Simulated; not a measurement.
# GaP: band edges against volume, part 2 of 4

How does the volume move the gap of GaP? The cell was relaxed beforehand at this level; its volume lies 3.3 % under that of the starting entry.

DFT LDA, scalar-relativistic, plane waves, PAW.

So far, gap (eV): step 5 (curvature at the band edges, V/V0 1.06) 1.13.

**6. Another volume, V/V0 1.03**

The next volume of the series.

The cell differs from the one that the last finished run ended in (a 3.875 → 3.837 Å, b 3.875 → 3.837 Å, c 6.384 → 6.327 Å).

Contents of input.yaml:

```yaml
crystal:
  lattice:
    - [3.8366114982, -2.883e-07, 0.0]
    - [-1.9183054994, 3.3226031661, 0.0]
    - [0.0, 0.0, 6.3271069874]
  atoms:
    - { symbol: Ga, position: [0.6666666667, 0.3333333333, 0.5001076863] }
    - { symbol: Ga, position: [0.3333333333, 0.6666666667, 0.0001076863] }
    - { symbol: P, position: [0.6666666667, 0.3333333333, 0.8738923137] }
    - { symbol: P, position: [0.3333333333, 0.6666666667, 0.3738923137] }
kpoints:
  mp_grid: { grid: [9, 9, 4] }
hamiltonian:
  xc: lda
scf:
  occupations: { method: gaussian, width: 0.02 }
output:
  forces: true
  stress: true
  eigenvalues: true
relax:
  adjacent_minimum: "off"
  f_tol: 0.001
  max_steps: 60
  cell: { stress_tol: 0.02, fix: [volume] }
```

Run with:

```sh
dft run input.yaml --threads 4 --pin off --max-ram 8192MiB --backend cpu --events-out ev --progress --plain --runs-dir out
```

Numbers of over 12 decimals in the logs are rounded to 6 here.

Output:

```text
[...]
Crystal: 4 atoms, lattice volume = 80.655 Å³
Basis set: ecut = 420 eV, 1581 PW (Γ)
Bands: 22, of which v1, the nominal top of the filled ones, is band 18 counted from 1 (17 counted from 0)
Symmetry: 12 space group operations
[...]
k-points: 36 of 324 (time reversal used)
[...]
--- Relaxed structure (3 steps of the walk, 3 accepted, 1 SCFs on fresh bases) ---
[...]
cell:  # Å, volume = 80.6550 Å³
    - [3.837222, -2.8836020560704064e-7, 0]
    - [-1.918611, 3.323131, 0]
    - [0, 0, 6.325095]
  atoms:
    - { symbol: Ga, position: [0.666667, 0.333333, 0.499988] }
    - { symbol: Ga, position: [0.333333, 0.666667, -1.1789583173442462e-5] }
    - { symbol: P, position: [0.666667, 0.333333, 0.874012] }
    - { symbol: P, position: [0.333333, 0.666667, 0.374012] }
[key lines of the parts left out:]
SCF converged after 5 iterations
Free energy (F): -8867.481733 eV
Fermi energy:    7.589572 eV
P = ⅓ Tr σ = -2.4909 GPa (-24.909 kbar)
```

Wall time 5.5 s (4 threads of Arm Neoverse V2, shared host); peak memory 0.37 GiB.

Little changed from the start: no atom moved by 0.005 Å and no cell edge by 0.1 %.

**7. Bands over the whole zone, band mesh 12×12×8, V/V0 1.03**

Contents of input.yaml:

```yaml
crystal:
  lattice:
    - [3.8372215377, -2.884e-07, 0.0]
    - [-1.9186105191, 3.3231314758, 0.0]
    - [0.0, 0.0, 6.3250953869]
  atoms:
    - { symbol: Ga, position: [0.6666666667, 0.3333333333, 0.4999882104] }
    - { symbol: Ga, position: [0.3333333333, 0.6666666667, -1.17896e-05] }
    - { symbol: P, position: [0.6666666667, 0.3333333333, 0.8740117896] }
    - { symbol: P, position: [0.3333333333, 0.6666666667, 0.3740117896] }
kpoints:
  mp_grid: { grid: [9, 9, 4] }
  band_path:
    path:
      - [[0.0, 0.0, 0.0], [0.5, 0.0, 0.0], [0.33333333, 0.33333333, 0.0], [0.0, 0.0, 0.0], [0.0, 0.0, 0.5], [0.5, 0.0, 0.5], [0.33333333, 0.33333333, 0.5], [0.0, 0.0, 0.5]]
      - [[0.5, 0.0, 0.5], [0.5, 0.0, 0.0]]
      - [[0.33333333, 0.33333333, 0.5], [0.33333333, 0.33333333, 0.0]]
    npoints: 8
hamiltonian:
  xc: lda
scf:
  occupations: { method: gaussian, width: 0.01 }
  n_extra_bands: 10
output:
  eigenvalues: true
  boltztrap: { nscf_kmesh: [12, 12, 8] }
checkpoint:
  read: start.run
  write: ck
  compress: false
  write_wavefunctions: false
  write_every: 100000
```

Output:

```text
[...]
Crystal: 4 atoms, lattice volume = 80.655 Å³
Basis set: ecut = 420 eV, 1581 PW (Γ)
Bands: 28, of which v1, the nominal top of the filled ones, is band 18 counted from 1 (17 counted from 0)
Symmetry: 12 space group operations
[...]
k-points: 36 of 324 (time reversal used)
[...]
--- Band table (eV; the first three rows and the last of 36) ---
  k-point 0: bands = [... 14 lower, 5.7254, 6.8035, 6.9871, 6.9871, 8.1918, 8.6411, 10.5286, 10.5286, ... 6 higher]
  k-point 1: bands = [... 14 lower, 5.8737, 5.8737, 6.7515, 6.7515, 8.3942, 9.5376, 10.7455, 10.7455, ... 6 higher]
  k-point 2: bands = [... 14 lower, 6.2718, 6.2718, 6.2718, 6.2718, 8.9705, 8.9705, 11.3091, 11.3091, ... 6 higher]
  k-point 35: bands = [... 14 lower, 2.9485, 2.9485, 5.2198, 5.2198, 9.3315, 9.3315, 11.6540, 11.6540, ... 6 higher]
[key lines of the parts left out:]
SCF converged after 3 iterations
Free energy (F): -8867.481733 eV
Fermi energy:    7.589487 eV
```

Run time: 6 s. Hardware: 4 threads; peak memory 0.39 GiB; 23 s of CPU time.

The electronic bands at the labelled points (eV, zero at the Fermi level of the run; v1 is the highest filled band, c1 the lowest empty one):

| point | v4 | v3 | v2 | v1 | c1 | c2 | c3 | c4 |
| --- | --- | --- | --- | --- | --- | --- | --- | --- |
| Γ | -1.86 | -0.79 | -0.60 | -0.60 | 0.60 | 1.05 | 2.94 | 2.94 |
| halfway | -3.81 | -2.77 | -1.67 | -1.29 | 1.26 | 2.32 | 3.59 | 3.90 |
| M | -4.87 | -3.39 | -3.13 | -1.83 | 0.76 | 2.13 | 3.08 | 3.94 |
| halfway | -4.91 | -4.12 | -3.25 | -2.82 | 2.05 | 2.45 | 3.44 | 4.72 |
| K | -5.38 | -3.78 | -3.78 | -3.53 | 1.45 | 4.29 | 4.29 | 6.07 |
| halfway | -4.30 | -3.49 | -1.92 | -1.83 | 2.54 | 2.58 | 3.30 | 3.50 |
| Γ | -1.86 | -0.79 | -0.60 | -0.60 | 0.60 | 1.05 | 2.94 | 2.94 |
| halfway | -1.72 | -1.72 | -0.84 | -0.84 | 0.81 | 1.95 | 3.16 | 3.16 |
| A | -1.32 | -1.32 | -1.32 | -1.32 | 1.38 | 1.38 | 3.72 | 3.72 |
| halfway | -3.11 | -3.11 | -2.15 | -2.15 | 1.70 | 1.70 | 3.70 | 3.70 |
| L | -2.82 | -2.82 | -2.74 | -2.74 | 0.93 | 0.93 | 2.31 | 2.31 |
| halfway | -3.92 | -3.92 | -2.50 | -2.50 | 1.56 | 1.56 | 3.38 | 3.38 |
| H | -4.64 | -4.64 | -2.37 | -2.37 | 1.74 | 1.74 | 4.06 | 4.06 |
| halfway | -3.03 | -3.03 | -2.83 | -2.83 | 2.46 | 2.46 | 3.67 | 3.67 |
| A | -1.32 | -1.32 | -1.32 | -1.32 | 1.38 | 1.38 | 3.72 | 3.72 |
| jump to L | -2.82 | -2.82 | -2.74 | -2.74 | 0.93 | 0.93 | 2.31 | 2.31 |
| halfway | -4.15 | -3.22 | -2.62 | -2.14 | 0.94 | 1.04 | 3.06 | 3.68 |
| M | -4.87 | -3.39 | -3.13 | -1.83 | 0.76 | 2.13 | 3.08 | 3.94 |
| jump to H | -4.64 | -4.64 | -2.37 | -2.37 | 1.74 | 1.74 | 4.06 | 4.06 |
| halfway | -5.18 | -3.93 | -3.12 | -3.12 | 2.23 | 2.92 | 2.92 | 5.63 |
| K | -5.38 | -3.78 | -3.78 | -3.53 | 1.45 | 4.29 | 4.29 | 6.07 |

On this path the gap is direct, 1.20 eV, with the valence top at Γ and the conduction bottom at Γ.

**8. Effective masses, V/V0 1.03**

input.yaml, the sections that differ from step 7:

```yaml
kpoints:
  mp_grid: { grid: [9, 9, 4] }
output:
  eigenvalues: true
  eigenstates:
    kpoints:
      - [0.0, 0.0, 0.0]
      - [0.004885702, -0.002442851, 0.0]
      - [0.0, 0.004231142, 0.0]
      - [0.0, 0.0, 0.008053362]
      - [0.003454713, 0.001264513, 0.0]
      - [0.003454713, -0.004719226, 0.0]
      - [0.003454713, -0.001727356, 0.005694587]
      - [0.003454713, -0.001727356, -0.005694587]
      [... 204 more points cut here ...]
# crystal, hamiltonian, scf, checkpoint: as in step 7
```

Output:

```text
[...]
Crystal: 4 atoms, lattice volume = 80.655 Å³
Basis set: ecut = 420 eV, 1581 PW (Γ)
Bands: 28, of which v1, the nominal top of the filled ones, is band 18 counted from 1 (17 counted from 0)
Symmetry: 12 space group operations
[...]
k-points: 36 of 324 (time reversal used)
[...]
--- Band table (eV; the first three rows and the last of 36) ---
  k-point 0: bands = [... 14 lower, 5.7254, 6.8035, 6.9871, 6.9871, 8.1918, 8.6411, 10.5286, 10.5286, ... 6 higher]
  k-point 1: bands = [... 14 lower, 5.8737, 5.8737, 6.7515, 6.7515, 8.3942, 9.5376, 10.7455, 10.7455, ... 6 higher]
  k-point 2: bands = [... 14 lower, 6.2718, 6.2718, 6.2718, 6.2718, 8.9705, 8.9705, 11.3091, 11.3091, ... 6 higher]
  k-point 35: bands = [... 14 lower, 2.9485, 2.9485, 5.2198, 5.2198, 9.3315, 9.3315, 11.6540, 11.6540, ... 6 higher]
[key lines of the parts left out:]
SCF converged after 3 iterations
Free energy (F): -8867.481733 eV
Fermi energy:    7.589487 eV
```

Elapsed: 8.7 s, on 4 threads; peak memory 0.48 GiB.

At V/V0 = 1.03 the gap is 1.20 eV, from Γ to Γ, against 1.13 eV (Γ to Γ) at 1.06.

**9. Another volume, V/V0 0.97**

The next volume of the series.

The cell differs from the one that the last finished run ended in (a 3.837 → 3.761 Å, b 3.837 → 3.761 Å, c 6.325 → 6.202 Å).

Contents of input.yaml:

```yaml
crystal:
  lattice:
    - [3.7606189246, -2.826e-07, 0.0]
    - [-1.8803092176, 3.2567916639, 0.0]
    - [0.0, 0.0, 6.201784644]
  atoms:
    - { symbol: Ga, position: [0.6666666667, 0.3333333333, 0.5001076863] }
    - { symbol: Ga, position: [0.3333333333, 0.6666666667, 0.0001076863] }
    - { symbol: P, position: [0.6666666667, 0.3333333333, 0.8738923137] }
    - { symbol: P, position: [0.3333333333, 0.6666666667, 0.3738923137] }
kpoints:
  mp_grid: { grid: [9, 9, 4] }
hamiltonian:
  xc: lda
scf:
  occupations: { method: gaussian, width: 0.02 }
output:
  forces: true
  stress: true
  eigenvalues: true
  write_density: true
  write_potential: true
  elf: true
  volumetric_format: npy
relax:
  adjacent_minimum: "off"
  f_tol: 0.001
  max_steps: 60
  cell: { stress_tol: 0.02, fix: [volume] }
```

Output:

```text
[...]
Crystal: 4 atoms, lattice volume = 75.957 Å³
Basis set: ecut = 420 eV, 1509 PW (Γ)
Bands: 22, of which v1, the nominal top of the filled ones, is band 18 counted from 1 (17 counted from 0)
Symmetry: 12 space group operations
[...]
k-points: 36 of 324 (time reversal used)
[...]
--- Relaxed structure (3 steps of the walk, 3 accepted, 1 SCFs on fresh bases) ---
[...]
cell:  # Å, volume = 75.9567 Å³
    - [3.759587, -2.8250009545493247e-7, 0]
    - [-1.879793, 3.255898, 0]
    - [0, 0, 6.205189]
  atoms:
    - { symbol: Ga, position: [0.666667, 0.333333, 0.500254] }
    - { symbol: Ga, position: [0.333333, 0.666667, 0.000254396] }
    - { symbol: P, position: [0.666667, 0.333333, 0.873746] }
    - { symbol: P, position: [0.333333, 0.666667, 0.373746] }
[key lines of the parts left out:]
SCF converged after 5 iterations
Free energy (F): -8867.479769 eV
Fermi energy:    8.446831 eV
P = ⅓ Tr σ = 2.9198 GPa (29.198 kbar)
```

Wall time 5.7 s (4 threads); peak memory 0.37 GiB; 21 s of CPU time.

Little changed from the start: no atom moved by 0.005 Å and no cell edge by 0.1 %.

**10. Band mesh and path, band mesh 12×12×8, V/V0 0.97**

Contents of input.yaml:

```yaml
crystal:
  lattice:
    - [3.7595873288, -2.825e-07, 0.0]
    - [-1.8797934198, 3.2558982757, 0.0]
    - [0.0, 0.0, 6.2051885349]
  atoms:
    - { symbol: Ga, position: [0.6666666667, 0.3333333333, 0.5002543962] }
    - { symbol: Ga, position: [0.3333333333, 0.6666666667, 0.0002543962] }
    - { symbol: P, position: [0.6666666667, 0.3333333333, 0.8737456038] }
    - { symbol: P, position: [0.3333333333, 0.6666666667, 0.3737456038] }
kpoints:
  mp_grid: { grid: [9, 9, 4] }
  band_path:
    path:
      - [[0.0, 0.0, 0.0], [0.5, 0.0, 0.0], [0.33333333, 0.33333333, 0.0], [0.0, 0.0, 0.0], [0.0, 0.0, 0.5], [0.5, 0.0, 0.5], [0.33333333, 0.33333333, 0.5], [0.0, 0.0, 0.5]]
      - [[0.5, 0.0, 0.5], [0.5, 0.0, 0.0]]
      - [[0.33333333, 0.33333333, 0.5], [0.33333333, 0.33333333, 0.0]]
    npoints: 8
hamiltonian:
  xc: lda
scf:
  occupations: { method: gaussian, width: 0.01 }
  n_extra_bands: 10
output:
  eigenvalues: true
  boltztrap: { nscf_kmesh: [12, 12, 8] }
checkpoint:
  read: start.run
  write: ck
  compress: false
  write_wavefunctions: false
  write_every: 100000
```

Output:

```text
[...]
Crystal: 4 atoms, lattice volume = 75.957 Å³
Basis set: ecut = 420 eV, 1509 PW (Γ)
Bands: 28, of which v1, the nominal top of the filled ones, is band 18 counted from 1 (17 counted from 0)
Symmetry: 12 space group operations
[...]
k-points: 36 of 324 (time reversal used)
[...]
--- Band table (eV; the first three rows and the last of 36) ---
  k-point 0: bands = [... 14 lower, 6.4227, 7.5650, 7.7882, 7.7882, 9.1610, 9.9253, 11.2865, 11.2865, ... 6 higher]
  k-point 1: bands = [... 14 lower, 6.5818, 6.5818, 7.5304, 7.5304, 9.3677, 10.6953, 11.5121, 11.5121, ... 6 higher]
  k-point 2: bands = [... 14 lower, 7.0102, 7.0102, 7.0102, 7.0102, 9.9662, 9.9662, 12.0999, 12.0999, ... 6 higher]
  k-point 35: bands = [... 14 lower, 3.4091, 3.4091, 5.8625, 5.8625, 10.1805, 10.1805, 12.3958, 12.3958, ... 6 higher]
[key lines of the parts left out:]
SCF converged after 3 iterations
Free energy (F): -8867.479769 eV
Fermi energy:    8.446957 eV
```

Wall time 5.7 s (4 threads); peak memory 0.38 GiB.

**11. Effective masses, V/V0 0.97**

input.yaml, the sections that differ from step 10:

```yaml
kpoints:
  mp_grid: { grid: [9, 9, 4] }
output:
  eigenvalues: true
  eigenstates:
    kpoints:
      - [0.0, -0.5, 0.0]
      - [0.004786855, -0.502393427, 0.0]
      - [0.0, -0.495854462, 0.0]
      - [0.0, -0.5, 0.007900691]
      - [0.003384818, -0.49876107, 0.0]
      - [0.003384818, -0.504623747, 0.0]
      - [0.003384818, -0.501692409, 0.005586632]
      - [0.003384818, -0.501692409, -0.005586632]
      [... 204 more points cut here ...]
# crystal, hamiltonian, scf, checkpoint: as in step 10
```

Output:

```text
[...]
Crystal: 4 atoms, lattice volume = 75.957 Å³
Basis set: ecut = 420 eV, 1509 PW (Γ)
Bands: 28, of which v1, the nominal top of the filled ones, is band 18 counted from 1 (17 counted from 0)
Symmetry: 12 space group operations
[...]
k-points: 36 of 324 (time reversal used)
[...]
--- Band table (eV; the first three rows and the last of 36) ---
  k-point 0: bands = [... 14 lower, 6.4227, 7.5650, 7.7882, 7.7882, 9.1610, 9.9253, 11.2865, 11.2865, ... 6 higher]
  k-point 1: bands = [... 14 lower, 6.5818, 6.5818, 7.5304, 7.5304, 9.3677, 10.6953, 11.5121, 11.5121, ... 6 higher]
  k-point 2: bands = [... 14 lower, 7.0102, 7.0102, 7.0102, 7.0102, 9.9662, 9.9662, 12.0999, 12.0999, ... 6 higher]
  k-point 35: bands = [... 14 lower, 3.4091, 3.4091, 5.8625, 5.8625, 10.1805, 10.1805, 12.3958, 12.3958, ... 6 higher]
[key lines of the parts left out:]
SCF converged after 3 iterations
Free energy (F): -8867.479769 eV
Fermi energy:    8.446957 eV
```

It took 8.3 s on 4 threads; peak memory 0.47 GiB.

Principal masses from central differences at 0.008 and 0.03 1/Å; none where several bands meet, where no mass tensor could be fitted or where the gap at the point is too small for a parabola. Band extrema:

| band | point | k1 | k2 | k3 | valleys in the zone | degeneracy | E - E_VBM (eV) | direct gap there (eV) | m1 (m_e) | m2 (m_e) | m3 (m_e) | DOS mass of one valley (m_e) | conductivity mass (m_e) | non-parabolicity (1/eV) |
| --- | --- | --- | --- | --- | --- | --- | --- | --- | --- | --- | --- | --- | --- | --- |
| conduction | M | 0 | -0.5 | 0 | 3 | 1 | 1.286 | 2.615 | 0.124 | 1.17 | 1.36 | 0.584 | 0.312 | - |
| conduction | (0,0.42,0.35) | 0 | 0.4195 | 0.3487 | 12 | 1 | 1.314 | 3.165 | 0.178 | 0.231 | 1.59 | 0.403 | 0.284 | - |
| conduction | Γ | 0 | 0 | 0 | 1 | 1 | 1.373 | 1.373 | 0.126 | 0.126 | 1.17 | 0.264 | 0.179 | - |
| valence | Γ | 0 | 0 | 0 | 1 | 2 | 0 | 1.373 | - | - | - | - | - | - |

At V/V0 = 0.97 the gap is 1.29 eV, from Γ to M, against 1.20 eV (Γ to Γ) at 1.03.

**12. Another volume, V/V0 0.94**

The next volume of the series.

The cell differs from the one that the last finished run ended in (a 3.760 → 3.721 Å, b 3.760 → 3.721 Å, c 6.205 → 6.137 Å).

Contents of input.yaml:

```yaml
crystal:
  lattice:
    - [3.7214429618, -2.796e-07, 0.0]
    - [-1.8607212387, 3.2228642835, 0.0]
    - [0.0, 0.0, 6.1371780223]
  atoms:
    - { symbol: Ga, position: [0.6666666667, 0.3333333333, 0.5001076863] }
    - { symbol: Ga, position: [0.3333333333, 0.6666666667, 0.0001076863] }
    - { symbol: P, position: [0.6666666667, 0.3333333333, 0.8738923137] }
    - { symbol: P, position: [0.3333333333, 0.6666666667, 0.3738923137] }
kpoints:
  mp_grid: { grid: [9, 9, 4] }
hamiltonian:
  xc: lda
scf:
  occupations: { method: gaussian, width: 0.02 }
output:
  forces: true
  stress: true
  eigenvalues: true
relax:
  adjacent_minimum: "off"
  f_tol: 0.001
  max_steps: 60
  cell: { stress_tol: 0.02, fix: [volume] }
```

Output:

```text
[...]
Crystal: 4 atoms, lattice volume = 73.608 Å³
Basis set: ecut = 420 eV, 1425 PW (Γ)
Bands: 22, of which v1, the nominal top of the filled ones, is band 18 counted from 1 (17 counted from 0)
Symmetry: 12 space group operations
[...]
k-points: 36 of 324 (time reversal used)
[...]
cell:  # Å, volume = 73.6075 Å³
    - [3.719325, -2.794751183427262e-7, 2.1178316338903593e-19]
    - [-1.859662, 3.221030, 0]
    - [3.492599505666431e-19, 0, 6.144168]
  atoms:
    - { symbol: Ga, position: [0.666667, 0.333333, 0.500419] }
    - { symbol: Ga, position: [0.333333, 0.666667, 0.000419176] }
    - { symbol: P, position: [0.666667, 0.333333, 0.873581] }
    - { symbol: P, position: [0.333333, 0.666667, 0.373581] }
[key lines of the parts left out:]
SCF converged after 5 iterations
Free energy (F): -8867.412399 eV
Fermi energy:    8.864303 eV
P = ⅓ Tr σ = 6.3634 GPa (63.634 kbar)
```

The job ended after 5.2 s (4 threads; peak memory 0.36 GiB).

The steps of the relaxation:

```
step  energy less that of the first step (eV)  largest force component (eV/Å)  pressure (GPa)  volume (Å³)
   1                                   0.0000                          0.0254            6.37        73.61
   2                                  -0.0001                          0.0071            6.36        73.61
   3                                  -0.0001                          0.0001            6.36        73.61
  4*                                  -0.0001                          0.0001            6.36        73.61
```

Relaxation steps marked * repeat the geometry before them on a plane-wave basis chosen anew for their cell, so energy and pressure can jump there.

Forces are held to the 12 operations that the run works with; a distortion that breaks them can't arise in this run.

```
conventional cell, symmetrised  before  after  change
                         a (Å)   3.721  3.719  -0.1 %
                         b (Å)   3.721  3.719  -0.1 %
                         c (Å)   6.137  6.144  +0.1 %
              volume (Å³/atom)   18.40  18.40  -0.0 %
```

The relaxed structure:

```xyz
4
Lattice="3.7193 0.0000 0.0000 -1.8597 3.2210 0.0000 0.0000 0.0000 6.1442" Properties=species:S:1:pos:R:3 pbc="T T T"
Ga    1.8597    1.0737    3.0747
Ga    0.0000    2.1474    0.0026
P     1.8597    1.0737    5.3674
P     0.0000    2.1474    2.2953
```

(Part 2 of 4 ends here.)

[Launcher and loader lines and one remark on files are left out of these logs.]

[Logs are printed without paths, hosts, clocks, repeated set-up lines and the standing remarks that a program may print on its own settings, such as how far it seeks lower states.]

[Hosts, paths, dates, database ids (printed as entryN), source tags and the programs' standing remarks are cut or masked in the printed files.]
